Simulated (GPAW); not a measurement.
# Dielectric function and optical constants of TaC

Aim: the dielectric function of TaC, and the optical constants that follow from it. The cell comes from an older database entry, whose edges can differ from later determinations, mostly by under a per cent.

Calculated with GPAW 26.7.0; DFT, PBE, plane-wave PAW (GPAW data sets), scalar-relativistic, RPA, optical limit.

The database entry behind the starting cell differs from later determinations by our own check (0.1 to 0.3 % short, probably kX units), so it need not match the best structure at ambient conditions.

## Step 1: Set-up

Symmetry: Fm-3m, No. 225, cubic system. Conventional cell: a = 4.446 Å, b = 4.446 Å, c = 4.446 Å, α = 90.00°, β = 90.00°, γ = 90.00°. Ta has 6 C at 2.22 Å nearest. Nearest to C lie 6 Ta at 2.22 Å. Farther neighbours are not listed.

## Step 2: Ground state

First the ground state: is it a metal or has it a gap?

This step: DFT, PBE, plane-wave PAW (GPAW data sets), scalar-relativistic, ground state (GPAW 26.7.0).

gs.py

```python
from ase import Atoms
from ase.dft.bandgap import bandgap
from gpaw import GPAW, PW, FermiDirac

atoms = Atoms(['Ta', 'C'],
              cell=[[0.000000000000, 2.223000000000, 2.223000000000],
                    [2.223000000000, 0.000000000000, 2.223000000000],
                    [2.223000000000, 2.223000000000, 0.000000000000]],
              scaled_positions=[[0.000000000000, 0.000000000000, 0.000000000000],
                                [0.500000000000, 0.500000000000, 0.500000000000]],
              pbc=[True, True, True])
atoms.calc = GPAW(mode=PW(500), xc='PBE', kpts={'size': (9, 9, 9), 'gamma': True},
                  occupations=FermiDirac(0.05), maxiter=150, txt='gs.txt')
print('energy (eV)', atoms.get_potential_energy())
print('Fermi level (eV)', atoms.calc.get_fermi_level())
print('valence electrons', atoms.calc.get_number_of_electrons())
print('gap (eV)', bandgap(atoms.calc, output=None)[0])
print('direct gap (eV)', bandgap(atoms.calc, direct=True, output=None)[0])
atoms.calc.write('gs.gpw')
```

On the command line:

```bash
> OMP_NUM_THREADS=1 python gs.py
```

Numbers of over 12 decimals in the logs are rounded to 6 here.

Output:

```text
__  _  _
 | _ |_)|_||  |
 |__||  | ||/\| - 26.7.0

Versions:
  Python: 3.12.14
  ASE:    3.29.0
  Numpy:  2.5.5
  Scipy:  1.18.1
  Libxc:  7.0.0

Input parameters:
  mode=PW(ecut=500.0),
  kpts=MonkhorstPack(size=(9, 9, 9), gamma=True),
  maxiter=150,
  occupations=Occupations(name='fermi-dirac', width=0.05, fixmagmom=False),
  xc=XC(name='PBE')

Diagonalizing LCAO Hamiltonian
Converting LCAO to pw mode

              C

       Ta

Atoms  # Å, Bohr magnetons
|   | symbol |        x |        y |        z |    initial magnetic moments |
| 0 |     Ta | 0.000000 | 0.000000 | 0.000000 | ( 0.0000,  0.0000,  0.0000) |
| 1 |      C | 2.223000 | 2.223000 | 2.223000 | ( 0.0000,  0.0000,  0.0000) |

Unit cell  # Å
| periodic |        x |        y |        z |  lengths |    angles |
|      yes | 0.000000 | 2.223000 | 2.223000 | 3.143797 | 60.000000 |
|      yes | 2.223000 | 0.000000 | 2.223000 | 3.143797 | 60.000000 |
|      yes | 2.223000 | 2.223000 | 0.000000 | 3.143797 | 60.000000 |

Number of symmetries: 48
Symmetry operations  # r_c * U_cc + t_c -> r_c
|    | kind |            matrix            |
|  0 |  σ   |  1, 0, 0,  1, 0,-1,  1,-1, 0 |
|  1 |  C2  |  1, 0, 0,  1,-1, 0,  1, 0,-1 |
|  2 |  E   |  1, 0, 0,  0, 1, 0,  0, 0, 1 |
|  3 |  σ   |  1, 0, 0,  0, 0, 1,  0, 1, 0 |
|  4 |  C4  |  1, 0,-1,  1, 0, 0,  1,-1, 0 |
|  5 |  S6  |  1, 0,-1,  1,-1, 0,  1, 0, 0 |
|  6 |  σ   |  1, 0,-1,  0, 1,-1,  0, 0,-1 |
|  7 |  C3  |  1, 0,-1,  0, 0,-1,  0, 1,-1 |
|  8 |  S6  |  1,-1, 0,  1, 0, 0,  1, 0,-1 |
|  9 |  C4  |  1,-1, 0,  1, 0,-1,  1, 0, 0 |
| 10 |  C3  |  1,-1, 0,  0,-1, 1,  0,-1, 0 |
| 11 |  σ   |  1,-1, 0,  0,-1, 0,  0,-1, 1 |
| 12 |  σ   |  0, 1, 0,  1, 0, 0,  0, 0, 1 |
| 13 |  C4  |  0, 1, 0,  0, 1,-1, -1, 1, 0 |
| 14 |  C3  |  0, 1, 0,  0, 0, 1,  1, 0, 0 |
| 15 |  S6  |  0, 1, 0, -1, 1, 0,  0, 1,-1 |
| 16 |  C2  |  0, 1,-1,  1, 0,-1,  0, 0,-1 |
| 17 |  σ   |  0, 1,-1,  0, 1, 0, -1, 1, 0 |
| 18 |  S4  |  0, 1,-1,  0, 0,-1,  1, 0,-1 |
| 19 |  C4  |  0, 1,-1, -1, 1, 0,  0, 1, 0 |
| 20 |  C3  |  0, 0, 1,  1, 0, 0,  0, 1, 0 |
| 21 |  σ   |  0, 0, 1,  0, 1, 0,  1, 0, 0 |
| 22 |  S6  |  0, 0, 1,  0,-1, 1, -1, 0, 1 |
| 23 |  C4  |  0, 0, 1, -1, 0, 1,  0,-1, 1 |
| 24 |  S4  |  0, 0,-1,  1, 0,-1,  0, 1,-1 |
| 25 |  C3  |  0, 0,-1,  0, 1,-1,  1, 0,-1 |
| 26 |  C2  |  0, 0,-1,  0,-1, 0, -1, 0, 0 |
| 27 |  S6  |  0, 0,-1, -1, 0, 0,  0,-1, 0 |
| 28 |  S4  |  0,-1, 1,  1,-1, 0,  0,-1, 0 |
| 29 |  C4  |  0,-1, 1,  0, 0, 1, -1, 0, 1 |
| 30 |  C2  |  0,-1, 1,  0,-1, 0,  1,-1, 0 |
| 31 |  σ   |  0,-1, 1, -1, 0, 1,  0, 0, 1 |
| 32 |  C3  |  0,-1, 0,  1,-1, 0,  0,-1, 1 |
| 33 |  S6  |  0,-1, 0,  0, 0,-1, -1, 0, 0 |
| 34 |  S4  |  0,-1, 0,  0,-1, 1,  1,-1, 0 |
| 35 |  C2  |  0,-1, 0, -1, 0, 0,  0, 0,-1 |
| 36 |  C2  | -1, 1, 0,  0, 1, 0,  0, 1,-1 |
| 37 |  S6  | -1, 1, 0,  0, 1,-1,  0, 1, 0 |
| 38 |  S4  | -1, 1, 0, -1, 0, 1, -1, 0, 0 |
| 39 |  C3  | -1, 1, 0, -1, 0, 0, -1, 0, 1 |
| 40 |  S6  | -1, 0, 1,  0, 0, 1,  0,-1, 1 |
| 41 |  C2  | -1, 0, 1,  0,-1, 1,  0, 0, 1 |
| 42 |  C3  | -1, 0, 1, -1, 1, 0, -1, 0, 0 |
| 43 |  S4  | -1, 0, 1, -1, 0, 0, -1, 1, 0 |
| 44 |  C2  | -1, 0, 0,  0, 0,-1,  0,-1, 0 |
| 45 |  i   | -1, 0, 0,  0,-1, 0,  0, 0,-1 |
| 46 |  σ   | -1, 0, 0, -1, 1, 0, -1, 0, 1 |
| 47 |  C2  | -1, 0, 0, -1, 0, 1, -1, 1, 0 |

BZ-sampling:
  Number of BZ points: 729
  Number of IBZ points: 35

  Monkhorst-Pack size: [9, 9, 9]
  Monkhorst-Pack shift: [0, 0, 0]

K-points  # in reciprocal-cell coordinates
|     |                                coordinates |     weight |
|   0 | (  0.00000000,   0.00000000,   0.00000000) | 0.00137174 |
|   1 | (  0.11111111,   0.11111111,   0.00000000) | 0.00823045 |
|   2 | (  0.11111111,   0.11111111,   0.11111111) | 0.01097394 |
|   3 | (  0.22222222,   0.11111111,   0.11111111) | 0.01646091 |
|   4 | (  0.22222222,   0.22222222,   0.00000000) | 0.00823045 |
|   5 | (  0.22222222,   0.22222222,   0.11111111) | 0.03292181 |
|   6 | (  0.22222222,   0.22222222,   0.22222222) | 0.01097394 |
|   7 | (  0.33333333,   0.22222222,   0.11111111) | 0.03292181 |
|   8 | (  0.33333333,   0.22222222,   0.22222222) | 0.03292181 |
|   9 | (  0.33333333,   0.33333333,  -0.33333333) | 0.01646091 |
| ... |                                            |            |
|  34 | (  0.44444444,   0.44444444,   0.44444444) | 0.01097394 |

Plane wave coefficients: 568
Cutoff: 500.0 eV

Spin-components: 1 (collinear spins)
Bands:           15
Projectors:      11
Spin-degeneracy: 2
Datatype:        complex128

Parallelization:
  kpt:    1
  domain: 1
  band:   1

Density:
  Valence electrons: 17.0
  Components: 1
  Grid points: [18 18 18]
  Charge: 0.0  # |e|

Potential:
  Grid points: [18 18 18]

species:
  Ta:
    name:    Tantalum
    id:
    Z:       73.0
    valence: 13
    core:    60
    charge:  0.0  # [|e|]
    compensation charges:
      type: gauss
      rc: 0.42  # [Å]
      lmax: 2
    cutoffs:
      filter: 2.36  # [Å]
      core: 3.45  # [Å]
    projectors
    | kind |    occ | energy [eV] | rcut [Å] |
    |   5s |  2.000 |     -72.790 |    1.365 |
    |   6s |  2.000 |      -5.429 |    1.365 |
    |   5p |  6.000 |     -39.427 |    1.349 |
    |   6p |  0.000 |      -1.396 |    1.349 |
    |   5d |  3.000 |      -3.603 |    1.307 |
    |    d |        |      23.609 |    1.307 |

    Using partial waves for Ta as LCAO basis

  C:
    name:    Carbon
    id:
    Z:       6.0
    valence: 4
    core:    2
    charge:  0.0  # [|e|]
    compensation charges:
      type: gauss
      rc: 0.20  # [Å]
      lmax: 2
    cutoffs:
      filter: 1.14  # [Å]
      core: 1.14  # [Å]
    projectors
    | kind |    occ | energy [eV] | rcut [Å] |
    |   2s |  2.000 |     -13.751 |    0.635 |
    |   2p |  2.000 |      -5.284 |    0.635 |
    |    s |        |      13.461 |    0.635 |
    |    p |        |      21.927 |    0.635 |
    |    d |        |       0.000 |    0.635 |

    Using partial waves for C as LCAO basis

Reference energy: -425200.069516  # eV

eigensolver:
  PPCG
  Converge bands: occupied
  niter=2

density mixing:
  MSR1-Mixer
  Pratt-step length: 0.05
  Maximum mixing coefficient: 0.75
  Old densities: 10
  SVD Regularization: 0.005
  Good broyden scale: 1.0
  Trust region scale: 1.0
  Backstep threshold: 4.0
  History deletion threshold: 6.0
  Fourier metric: weight=20.0, sigma=0.015

occupation numbers:
  Fermi-Dirac:
    width: 0.0500  # eV

poisson solver:
  ecut: 4000.0  # eV

xc functional:
  name: PBE with 2 nearest neighbor stencil

convergence criteria:
- Maximum [total energy] change in last 3 cyles: 0.0005 eV / valence electron
- Maximum integral of absolute [dens]ity change: 0.0001 electrons / valence electron
- Maximum integral of absolute [eigenst]ate change: 4e-08 eV^2 / valence electron
maximum number of iterations: 150

SCF iterations
|iter     |      energy | eigst |  dens |
|iter:   1||  -22.305408 | +0.11 |       |
|iter:   2||  -21.708771 | -2.06 | -0.85 |
|iter:   3||  -20.228528 | -0.98 | -0.91 |
|iter:   4||  -20.241135 | -3.12 | -1.70 |
|iter:   5||  -20.249757 | -3.40 | -1.93 |
|iter:   6||  -20.249755 | -5.07 | -3.05 |
|iter:   7||  -20.249759c| -6.81 | -3.79 |
|iter:   8||  -20.249762c| -7.63c| -4.25c|

Converged in 8 steps
SCF loop duration: 5.367 s (0.671 s/step)
Energy contributions relative to reference atoms: (reference = -425200.069516)

Energy contributions:
  Kinetic:          20.832707
  Coulomb:         -21.556892
  Zero:             -0.147935
  External:          0.000000
  Xc:              -19.372244
  Entropy:          -0.010796
  Spinorbit:         0.000000
  ----------------------------
  Free energy:     -20.255160
  Extrapolated:    -20.249762

dipole moment: (-15.961413, -15.961413, -15.961413)  # |e|*Ang

Fermi level: 14.199
Eigenvalues  # (at kpt = [0.000, 0.000, 0.000])
| band index |      eig [eV] | occ [0-2] |
|          0 |       -54.383 |     2.000 |
|        ... |               |           |
|          3 |       -20.848 |     2.000 |
|          4 |        -0.561 |     2.000 |
|          5 |        12.899 |     2.000 |
|          6 |        12.899 |     2.000 |
|          7 |        12.899 |     2.000 |
|          8 |        13.758 |     2.000 |
|          9 |        13.758 |     2.000 |
|         10 |        13.759 |     2.000 |
|         11 |        14.910 |     0.000 |
|         12 |        14.910 |     0.000 |
|         13 |        20.913 |     0.000 |
|         14 |        38.184 |     0.000 |

No gap
No difference between direct/indirect transitions

--- standard output ---
energy (eV) -20.249762
Fermi level (eV) 14.198942
valence electrons 17.0
gap (eV) 0.0
direct gap (eV) 0.0
```

Elapsed: 7.2 s, on 1 thread of Arm Neoverse V2, shared host; peak memory 0.14 GiB.

Read-outs, printed or worked out from the files:

- energy: -20.25 eV
- Fermi energy: 14.20 eV
- electrons: 17

There are states at the Fermi level within the smearing, so the occupations stay smeared and the carriers get a Drude term.

## Step 3: Bands for the response

At the fixed density, many empty bands are solved on the mesh of the response, since the spectrum sums over them.

This step: DFT, PBE, plane-wave PAW (GPAW data sets), scalar-relativistic, bands at fixed density (GPAW 26.7.0).

nscf.py

```python
from ase.dft.bandgap import bandgap
from gpaw import GPAW, FermiDirac

calc = GPAW('gs.gpw').fixed_density(kpts={'size': (24, 24, 24), 'gamma': True}, nbands=29, convergence={'bands': 23},
                                    occupations=FermiDirac(0.05), txt='nscf.txt')
print('gap (eV)', bandgap(calc, output=None)[0])
print('direct gap (eV)', bandgap(calc, direct=True, output=None)[0])
print('top band over the Fermi level (eV)', min(calc.get_eigenvalues(kpt=k)[22] for k in range(len(calc.get_ibz_k_points()))) - calc.get_fermi_level())
calc.write('full.gpw', mode='all')
```

On the command line:

```bash
> OMP_NUM_THREADS=1 python nscf.py
```

Output:

```text
Diagonalizing LCAO Hamiltonian
Converting LCAO to pw mode
convergence criteria:
- Maximum integral of absolute [eigenst]ate change: 4e-08 eV^2 / valence electron
maximum number of iterations: 150

SCF iterations
|iter     |      energy | eigst |  dens |
|iter:   1||             | +2.79 |       |
|iter:   2||             | +0.65 |       |
|iter:   3||             | -1.33 |       |
|iter:   4||             | -3.20 |       |
|iter:   5||             | -5.13 |       |
|iter:   6||             | -6.88 |       |
|iter:   7||             | -8.00c|       |
SCF steps: 7
  __  _  _
 | _ |_)|_||  |
 |__||  | ||/\| - 26.7.0

Versions:
  Python: 3.12.14
  ASE:    3.29.0
  Numpy:  2.5.5
  Scipy:  1.18.1
  Libxc:  7.0.0

Input parameters:
  mode=PW(ecut=500.0),
  convergence={'bands': 23},
  gpts=array([18, 18, 18]),
  kpts=MonkhorstPack(size=(24, 24, 24), gamma=True),
  maxiter=150,
  nbands=29,
  occupations=Occupations(name='fermi-dirac', width=0.05, fixmagmom=False),
  parallel={},
  xc=XC(name='PBE')

--- standard output ---
gap (eV) 0.0
direct gap (eV) 0.0
top band over the Fermi level (eV) 28.691895
```

Wall time 97 s (1 thread); peak memory 0.31 GiB.

[end of part 1 of 2]

[Machine, clock and banner lines and Python warnings are left out of the logs.]

[Logs are printed without paths, hosts, clocks, repeated set-up lines and the standing remarks that a program may print on its own settings, such as how far it seeks lower states.]

[Hosts, paths, dates, database ids (printed as entryN), source tags and the programs' standing remarks are cut or masked in the printed files.]
